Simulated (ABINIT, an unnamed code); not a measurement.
# CsHgF3 (Pm-3m): G0W0 on several meshes in ABINIT

Wanted: mesh dependence and cost of G0W0 for CsHgF3 (Pm-3m).

Calculated with ABINIT 10.8.3; LDA and many-body steps on it, plane waves.

**1. Starting point**

Symmetry: Pm-3m, No. 221, cubic system. The conventional cell has a = 4.570 Å, b = 4.570 Å, c = 4.570 Å, α = 90.00°, β = 90.00°, γ = 90.00°. Nearest to Cs lie 12 F at 3.23 Å. Hg has 6 F at 2.29 Å nearest. Nearest to F lie 2 Hg at 2.29 Å and 4 Cs at 3.23 Å. Farther neighbours and most contacts between anions are not listed.

The cell and positions come from the Crystallography Open Database and are kept as given unless a step says otherwise. Spin-orbit coupling is left out unless a step names it.

**2. Empty states on the mesh, 2×2×2 mesh, 198 bands**

This step: ABINIT 10.8.3; DFT, LDA, plane waves, norm-conserving pseudopotentials.

The sums over transitions need many empty states on a uniform mesh; this step solves for them.

The input, run.abi:

```
acell 3*1.0 Angstrom
rprim 
  4.570000000000 0.000000000000 0.000000000000
  0.000000000000 4.570000000000 0.000000000000
  0.000000000000 0.000000000000 4.570000000000
ntypat 3
znucl 55 80 9
natom 5
typat 1 2 3 3 3
xred 
  0.000000000000 0.000000000000 0.000000000000
  0.500000000000 0.500000000000 0.500000000000
  0.000000000000 0.500000000000 0.500000000000
  0.500000000000 0.000000000000 0.500000000000
  0.500000000000 0.500000000000 0.000000000000
pp_dirpath "pseudos"
pseudos "Cs.upf, Hg.upf, F.upf"
ecut 36
ngkpt 2 2 2
nshiftk 1
shiftk 0 0 0
kptopt 1
chksymbreak 0
iscf -2
irdden 1
istwfk *1
nband 198
nbdbuf 18
tolwfr 1e-09
nstep 60
prtvol 0
indata_prefix "in"
outdata_prefix "out"
tmpdata_prefix "tmp"
```

Run with:

```bash
$ OMP_NUM_THREADS=1 mpirun -n 4 abinit run.abi > log
```

Numbers of over 12 decimals in the logs are rounded to 6 here.

The log of the run:

```text
.Version 10.8.3 of ABINIT. v10.8.2 released Aug 2026.

 Symmetries : space group Pm -3 m (#221); Bravais cP (primitive cubic)
[... echo of the input left out ...]
== DATASET  1 ==================================================================
-   mpi_nproc: 4, omp_nthreads: 1 (-1 if OMP is not activated)

--- !DatasetInfo
iteration_state: {dtset: 1, }
dimensions: {natom: 5, nkpt: 4, mband: 198, nsppol: 1, nspinor: 1, nspden: 1, mpw: 6704, }
cutoff_energies: {ecut:  36.0, pawecutdg:  -1.0, }
[...]
2.69730    2.69730    2.69897    2.69897    2.69897    2.71728    2.81623    2.81623
   2.81623    2.83585    2.83585    2.84245    2.84245    2.85040    2.86627    2.86659
   2.86659    2.86659    3.04349    3.04684    3.05521    3.06364
 prteigrs : prtvol=0 or 1, do not print more k-points.

== END DATASET(S) ==============================================================
================================================================================

 -outvars: echo values of variables after computation  --------
            nband         198
             nkpt           4
          spgroup         221
 [... the other variables as echoed above ...]

 Calculation completed.
```

Wall time 66 s (4 MPI ranks of Arm Neoverse V1, shared host); peak memory 0.44 GiB.

This step gave:

* gap: 0.4452 eV
* k of the valence top: 0.5, 0.5, 0
* k of the conduction bottom: 0, 0, 0
* least direct gap: 2.582 eV
* k points computed: 4
* lowest point of the top converged band, above the valence top: 70.9586 eV

On this mesh the gap is 0.445 eV.

The density comes from a self-consistent run that is not shown.

**3. Screening, 2×2×2 mesh, 88 bands, screening to 114.3 eV**

The RPA dielectric matrix is built and inverted for each q.

This step: RPA screening on LDA, plane waves, norm-conserving pseudopotentials.

run.abi, as its differences from that of step 2:

```diff
@@ -23,10 +23,11 @@
 chksymbreak 0
-iscf -2
-irdden 1
 istwfk *1
-nband 198
-nbdbuf 18
-tolwfr 1e-09
-nstep 60
-prtvol 0
+occopt 1
+irdwfk 1
+optdriver 3
+nband 88
+ecuteps 4.2
+inclvkb 2
+awtr 1
+symchi 1
 indata_prefix "in"
```

The log of the run:

```text
.Version 10.8.3 of ABINIT. v10.8.2 released Aug 2026.

 Symmetries : space group Pm -3 m (#221); Bravais cP (primitive cubic)
[... echo of the input left out ...]
== DATASET  1 ==================================================================
-   mpi_nproc: 4, omp_nthreads: 1 (-1 if OMP is not activated)

--- !DatasetInfo
iteration_state: {dtset: 1, }
dimensions: {natom: 5, nkpt: 4, mband: 88, nsppol: 1, nspinor: 1, nspden: 1, mpw: 6704, }
cutoff_energies: {ecut:  36.0, pawecutdg:  -1.0, }
electrons: {nelect:   5.00000000E+01, charge:   0.00000000E+00, occopt:   1.00000000E+00, tsmear:   1.00000000E-02, }

 SCREENING: Calculation of the susceptibility and dielectric matrices

 Based on a program developped by R.W. Godby, V. Olevano, G. Onida, and L. Reining.
 Incorporated in ABINIT by V. Olevano, G.-M. Rignanese, and M. Torrent.
.Using double precision arithmetic ; gwpc =  8

[... cell and pseudopotentials left out ...]
--------------------------------------------------------------------------------

 ==== K-mesh for the wavefunctions ====
 Number of points in the irreducible wedge :     4
[... list of points left out ...]
 Together with 48 symmetry operations and time-reversal symmetry
 yields     8 points in the full Brillouin Zone.

 ==== Q-mesh for the screening function ====
 Number of points in the irreducible wedge :     4
[... list of points left out ...]
 Together with 48 symmetry operations and time-reversal symmetry
 yields     8 points in the full Brillouin Zone.

 setmesh: FFT mesh size selected  =    32x   32x   32
          total number of points  =        32768

 vcoul_init : cutoff-mode = AUXILIARY_FUNCTION
 q-points for optical limit:   1
     1)      0.000010    0.000020    0.000030

- screening: taking advantage of time-reversal symmetry
- Maximum band index for partially occupied states nbvw = 25
- Remaining bands to be divided among processors   nbcw = 63
- Number of bands treated by each node ~15

 Number of electrons calculated from density =   50.0000; Expected =   50.0000
 average of density, n =  0.077629
 r_s =    1.4542
 omega_plasma =   26.8762 [eV]

 calculating chi0 at frequencies [eV] :
  1    0.000000E+00    0.000000E+00
  2    0.000000E+00    2.687621E+01

--------------------------------------------------------------------------------
  q-point number  1        q = ( 0.000000, 0.000000, 0.000000) [r.l.u.]
--------------------------------------------------------------------------------
[... chi0 elements left out ...]
 For q-point:  0.000010 0.000020 0.000030
  dielectric constant =   3.3567
  dielectric constant without local fields =   3.6031

  Average fulfillment of the sum rule on Im[epsilon] for q-point    1 :     38.82  [%]
[... wings left out ...]
  q-point number  2        q = ( 0.500000, 0.000000, 0.000000) [r.l.u.]
--------------------------------------------------------------------------------
[... chi0 elements left out ...]
  Average fulfillment of the sum rule on Im[epsilon] for q-point    2 :     48.31  [%]

 [... 2 further q-points ...]
```

The job ended after 16 s (4 MPI ranks; peak memory 0.99 GiB).

Numbers from this step:

| Property | Result |
| --- | --- |
| ε∞ with local fields, on this mesh, along the program's q direction | 3.357 |
| the same without local fields | 3.603 |
| plasma frequency | 26.88 eV |
| plane waves in the screening matrix | 251 |

Local fields lower ε∞ by 7 %. On a Γ-centred mesh this coarse the value itself is usually too large, while a short band sum pulls it down.

**4. 2×2×2**

The self-energy is evaluated for the states that the input lists, and the levels follow from it, in one-shot runs by the linearised quasiparticle equation.

This step: G0W0 on LDA, plane waves, norm-conserving pseudopotentials.

run.abi, as its differences from that of step 3:

```diff
@@ -26,8 +26,17 @@
 irdwfk 1
-optdriver 3
+optdriver 4
 nband 88
+gwcalctyp 0
+ecutsigx 36
+symsigma 1
+nkptgw 2
+kptgw 
+  0.5000000000 0.5000000000 0.0000000000
+  0.0000000000 0.0000000000 0.0000000000
+bdgw 
+  23 27
+  23 28
 ecuteps 4.2
-inclvkb 2
-awtr 1
-symchi 1
+irdscr 1
+ppmodel 1
 indata_prefix "in"
```

The log of the run:

```text
.Version 10.8.3 of ABINIT. v10.8.2 released Aug 2026.

 Symmetries : space group Pm -3 m (#221); Bravais cP (primitive cubic)
[... echo of the input left out ...]
== DATASET  1 ==================================================================
-   mpi_nproc: 4, omp_nthreads: 1 (-1 if OMP is not activated)

--- !DatasetInfo
iteration_state: {dtset: 1, }
dimensions: {natom: 5, nkpt: 4, mband: 88, nsppol: 1, nspinor: 1, nspden: 1, mpw: 6704, }
cutoff_energies: {ecut:  36.0, pawecutdg:  -1.0, }
electrons: {nelect:   5.00000000E+01, charge:   0.00000000E+00, occopt:   1.00000000E+00, tsmear:   1.00000000E-02, }

 SIGMA: Calculation of the GW corrections

 Based on a program developped by R.W. Godby, V. Olevano, G. Onida, and L. Reining.
 Incorporated in ABINIT by V. Olevano, G.-M. Rignanese, and M. Torrent.
.Using double precision arithmetic ; gwpc =  8

[... cell and pseudopotentials left out ...]
--------------------------------------------------------------------------------

 ==== K-mesh for the wavefunctions ====
 Number of points in the irreducible wedge :     4
[... list of points left out ...]
 Together with 48 symmetry operations and time-reversal symmetry
 yields     8 points in the full Brillouin Zone.

 ==== Q-mesh for screening function ====
 Number of points in the irreducible wedge :     4
[... list of points left out ...]
 Together with 48 symmetry operations and time-reversal symmetry
 yields     8 points in the full Brillouin Zone.

 vcoul_init : cutoff-mode = AUXILIARY_FUNCTION
 q-points for optical limit:   1
     1)      0.000010    0.000020    0.000030
 setmesh: FFT mesh size selected  =    48x   48x   48
          total number of points  =       110592

 Number of electrons calculated from density =   50.0000; Expected =   50.0000
 average of density, n =  0.077629
 r_s =    1.4542
 omega_plasma =   26.8762 [eV]

 === KS Band Gaps ===
  >>>> For spin  1
   Minimum direct gap =   2.5823 [eV], located at k-point      :   0.0000  0.0000  0.0000
   Fundamental gap    =   0.4452 [eV], Top of valence bands at :   0.5000  0.5000  0.5000
                                       Bottom of conduction at :   0.0000  0.0000  0.0000
 SIGMA fundamental parameters:
 PLASMON POLE MODEL  1
 number of plane-waves for SigmaX                 6667
 number of plane-waves for SigmaC and W            251
 number of plane-waves for wavefunctions          6667
 number of bands                                    88
 number of independent spin polarizations            1
 number of spinorial components                      1
 number of k-points in IBZ                           4
 number of q-points in IBZ                           4
 number of symmetry operations                      48
 number of k-points in BZ                            8
 number of q-points in BZ                            8
 number of frequencies for dSigma/dE                 9
 frequency step for dSigma/dE [eV]                0.25
 number of omega for Sigma on real axis              0
 max omega for Sigma on real axis  [eV]           0.00
 zcut for avoiding poles [eV]                     0.10

 EPSILON^-1 parameters (SCR file):
 dimension of the eps^-1 matrix on file            251
 dimension of the eps^-1 matrix used               251
 number of plane-waves for wavefunctions          6667
 number of bands                                    88
 number of q-points in IBZ                           4
 number of frequencies                               2
 number of real frequencies                          1
 number of imag frequencies                          1

 matrix elements of self-energy operator (all in [eV])

 Perturbative Calculation

--- !SelfEnergy_ee
iteration_state: {dtset: 1, }
kpoint     : [   0.500,    0.500,    0.000, ]
spin       : 1
KS_gap     :    4.095
QP_gap     :    6.295
Delta_QP_KS:    2.199
data: !SigmaeeData |
     Band     E0 <VxcDFT>   SigX SigC(E0)      Z dSigC/dE  Sig(E)    E-E0       E
       23   0.449 -22.195 -29.534   6.158   0.768  -0.302 -23.101  -0.906  -0.457
       24   0.449 -22.195 -29.534   6.158   0.768  -0.302 -23.101  -0.906  -0.457
       25   2.484 -24.708 -29.992   4.885   0.791  -0.264 -25.024  -0.316   2.168
       26   6.579 -18.573 -13.877  -2.363   0.808  -0.238 -16.689   1.883   8.463
       27  10.255 -10.770  -5.905  -2.911   0.854  -0.171  -9.101   1.669  11.925

--- !SelfEnergy_ee
iteration_state: {dtset: 1, }
kpoint     : [   0.000,    0.000,    0.000, ]
spin       : 1
KS_gap     :    2.582
QP_gap     :    5.122
Delta_QP_KS:    2.540
data: !SigmaeeData |
     Band     E0 <VxcDFT>   SigX SigC(E0)      Z dSigC/dE  Sig(E)    E-E0       E
       23   0.347 -21.417 -28.704   6.066   0.761  -0.314 -22.346  -0.929  -0.582
       24   0.347 -21.417 -28.704   6.066   0.761  -0.314 -22.346  -0.929  -0.582
       25   0.347 -21.417 -28.704   6.066   0.761  -0.314 -22.346  -0.929  -0.582
       26   2.929 -13.755  -9.034  -2.807   0.841  -0.188 -12.144   1.610   4.540
       27   8.932  -8.337  -3.578  -3.094   0.868  -0.152  -6.892   1.445  10.378
       28   8.932  -8.337  -3.578  -3.094   0.868  -0.152  -6.892   1.445  10.378

== END DATASET(S) ==============================================================
================================================================================

 -outvars: echo values of variables after computation  --------
           etotal      0.0000000000E+00
            nband          88
             nkpt           4
          spgroup         221
 [... the other variables as echoed above ...]

 Calculation completed.
```

Wall time 8.4 s (4 MPI ranks); peak memory 0.81 GiB; 33 s of CPU time.

Numbers from this step:

```yaml
g0w0_gap_on_the_points_computed: 2.372 eV
starting_gap_on_the_mesh: 0.4452 eV
k_of_the_valence_top: 0.5, 0.5, 0
k_of_the_conduction_bottom: 0, 0, 0
z_at_the_valence_top: 0.791
z_at_the_conduction_bottom: 0.841
least_direct_g0w0_gap_on_the_computed_points: 5.122 eV
```

The gap on the mesh goes from 0.45 eV to 2.37 eV, a correction of +1.93 eV.

**5. Empty states on the mesh, 4×4×4 mesh, 96 bands**

This step: DFT, LDA, plane waves, norm-conserving pseudopotentials.

run.abi, as its differences from that of step 4:

```diff
@@ -18,3 +18,3 @@
 ecut 36
-ngkpt 2 2 2
+ngkpt 4 4 4
 nshiftk 1
@@ -23,20 +23,10 @@
 chksymbreak 0
+iscf -2
+irdden 1
 istwfk *1
-occopt 1
-irdwfk 1
-optdriver 4
-nband 88
-gwcalctyp 0
-ecutsigx 36
-symsigma 1
-nkptgw 2
-kptgw 
-  0.5000000000 0.5000000000 0.0000000000
-  0.0000000000 0.0000000000 0.0000000000
-bdgw 
-  23 27
-  23 28
-ecuteps 4.2
-irdscr 1
-ppmodel 1
+nband 96
+nbdbuf 8
+tolwfr 1e-09
+nstep 60
+prtvol 0
 indata_prefix "in"
```

The log of the run:

```text
.Version 10.8.3 of ABINIT. v10.8.2 released Aug 2026.

 Symmetries : space group Pm -3 m (#221); Bravais cP (primitive cubic)
[... echo of the input left out ...]
== DATASET  1 ==================================================================
-   mpi_nproc: 4, omp_nthreads: 1 (-1 if OMP is not activated)

--- !DatasetInfo
iteration_state: {dtset: 1, }
dimensions: {natom: 5, nkpt: 10, mband: 96, nsppol: 1, nspinor: 1, nspden: 1, mpw: 6704, }
cutoff_energies: {ecut:  36.0, pawecutdg:  -1.0, }
[...]
1.41002    1.41002    1.44114    1.44114    1.44114    1.46576    1.46576    1.46576
   1.49834    1.49834    1.49834    1.52051    1.52052    1.52052    1.58653    1.58812
 prteigrs : prtvol=0 or 1, do not print more k-points.

== END DATASET(S) ==============================================================
================================================================================

 -outvars: echo values of variables after computation  --------
            nband          96
             nkpt          10
          spgroup         221
 [... the other variables as echoed above ...]

 Calculation completed.
```

The job ended after 66 s (4 MPI ranks; peak memory 0.41 GiB).

This step gave:

| Quantity | Value |
| --- | --- |
| gap | 0.4449 eV |
| k of the valence top | 0.5, 0.5, 0.25 |
| k of the conduction bottom | 0, 0, 0 |
| least direct gap | 2.582 eV |
| k points computed | 10 |
| lowest point of the top converged band, above the valence top | 37.40 eV |

On this mesh the gap is 0.445 eV.

**6. Screening, 4×4×4 mesh, 88 bands, screening to 114.3 eV**

This step: RPA screening on LDA, plane waves, norm-conserving pseudopotentials.

run.abi, as its differences from that of step 5:

```diff
@@ -23,10 +23,11 @@
 chksymbreak 0
-iscf -2
-irdden 1
 istwfk *1
-nband 96
-nbdbuf 8
-tolwfr 1e-09
-nstep 60
-prtvol 0
+occopt 1
+irdwfk 1
+optdriver 3
+nband 88
+ecuteps 4.2
+inclvkb 2
+awtr 1
+symchi 1
 indata_prefix "in"
```

The log of the run:

```text
.Version 10.8.3 of ABINIT. v10.8.2 released Aug 2026.

 Symmetries : space group Pm -3 m (#221); Bravais cP (primitive cubic)
[... echo of the input left out ...]
== DATASET  1 ==================================================================
-   mpi_nproc: 4, omp_nthreads: 1 (-1 if OMP is not activated)

--- !DatasetInfo
iteration_state: {dtset: 1, }
dimensions: {natom: 5, nkpt: 10, mband: 88, nsppol: 1, nspinor: 1, nspden: 1, mpw: 6704, }
cutoff_energies: {ecut:  36.0, pawecutdg:  -1.0, }
electrons: {nelect:   5.00000000E+01, charge:   0.00000000E+00, occopt:   1.00000000E+00, tsmear:   1.00000000E-02, }

 SCREENING: Calculation of the susceptibility and dielectric matrices

 Based on a program developped by R.W. Godby, V. Olevano, G. Onida, and L. Reining.
 Incorporated in ABINIT by V. Olevano, G.-M. Rignanese, and M. Torrent.
.Using double precision arithmetic ; gwpc =  8

[... cell and pseudopotentials left out ...]
--------------------------------------------------------------------------------

 ==== K-mesh for the wavefunctions ====
 Number of points in the irreducible wedge :    10
[... list of points left out ...]
 Together with 48 symmetry operations and time-reversal symmetry
 yields    64 points in the full Brillouin Zone.

 ==== Q-mesh for the screening function ====
 Number of points in the irreducible wedge :    10
[... list of points left out ...]
 Together with 48 symmetry operations and time-reversal symmetry
 yields    64 points in the full Brillouin Zone.

 setmesh: FFT mesh size selected  =    32x   32x   32
          total number of points  =        32768

 vcoul_init : cutoff-mode = AUXILIARY_FUNCTION
 q-points for optical limit:   1
     1)      0.000010    0.000020    0.000030

- screening: taking advantage of time-reversal symmetry
- Maximum band index for partially occupied states nbvw = 25
- Remaining bands to be divided among processors   nbcw = 63
- Number of bands treated by each node ~15

 Number of electrons calculated from density =   50.0000; Expected =   50.0000
 average of density, n =  0.077629
 r_s =    1.4542
 omega_plasma =   26.8762 [eV]

 calculating chi0 at frequencies [eV] :
  1    0.000000E+00    0.000000E+00
  2    0.000000E+00    2.687621E+01

--------------------------------------------------------------------------------
  q-point number  1        q = ( 0.000000, 0.000000, 0.000000) [r.l.u.]
--------------------------------------------------------------------------------
[... chi0 elements left out ...]
 For q-point:  0.000010 0.000020 0.000030
  dielectric constant =   3.3079
  dielectric constant without local fields =   3.5441

  Average fulfillment of the sum rule on Im[epsilon] for q-point    1 :     39.07  [%]
[... wings left out ...]
  q-point number  2        q = ( 0.250000, 0.000000, 0.000000) [r.l.u.]
--------------------------------------------------------------------------------
[... chi0 elements left out ...]
  Average fulfillment of the sum rule on Im[epsilon] for q-point    2 :     55.20  [%]

 [... 8 further q-points ...]
```

Elapsed: 82 s, on 4 MPI ranks; peak memory 1.5 GiB.

This step gave:

* ε∞ with local fields, on this mesh, along the program's q direction: 3.308
* the same without local fields: 3.544
* plasma frequency: 26.88 eV
* plane waves in the screening matrix: 251

(Continued in part 2 of 2.)

[Paths, hosts, dates, memory and timing lines, banners, echoed tables and standing remarks are left out of the program output.]

[Logs are printed without paths, hosts, clocks, repeated set-up lines and the standing remarks that a program may print on its own settings, such as how far it seeks lower states.]

[Runs of the session that timed out or met a known fault of the program may be left out.]

[Hosts, paths, dates, database ids (printed as entryN), source tags and the programs' standing remarks are cut or masked in the printed files.]

[G0W0 gaps are taken among the corrected bands and points alone; a level outside them can change the order at an edge.]

[Where the unnamed code stands beside ABINIT at settings called matched, ABINIT's density can come from a denser mesh and the files from another edition; pairs whose starting gaps differed by over 0.03 eV were left out, so agreement reads better than it is.]
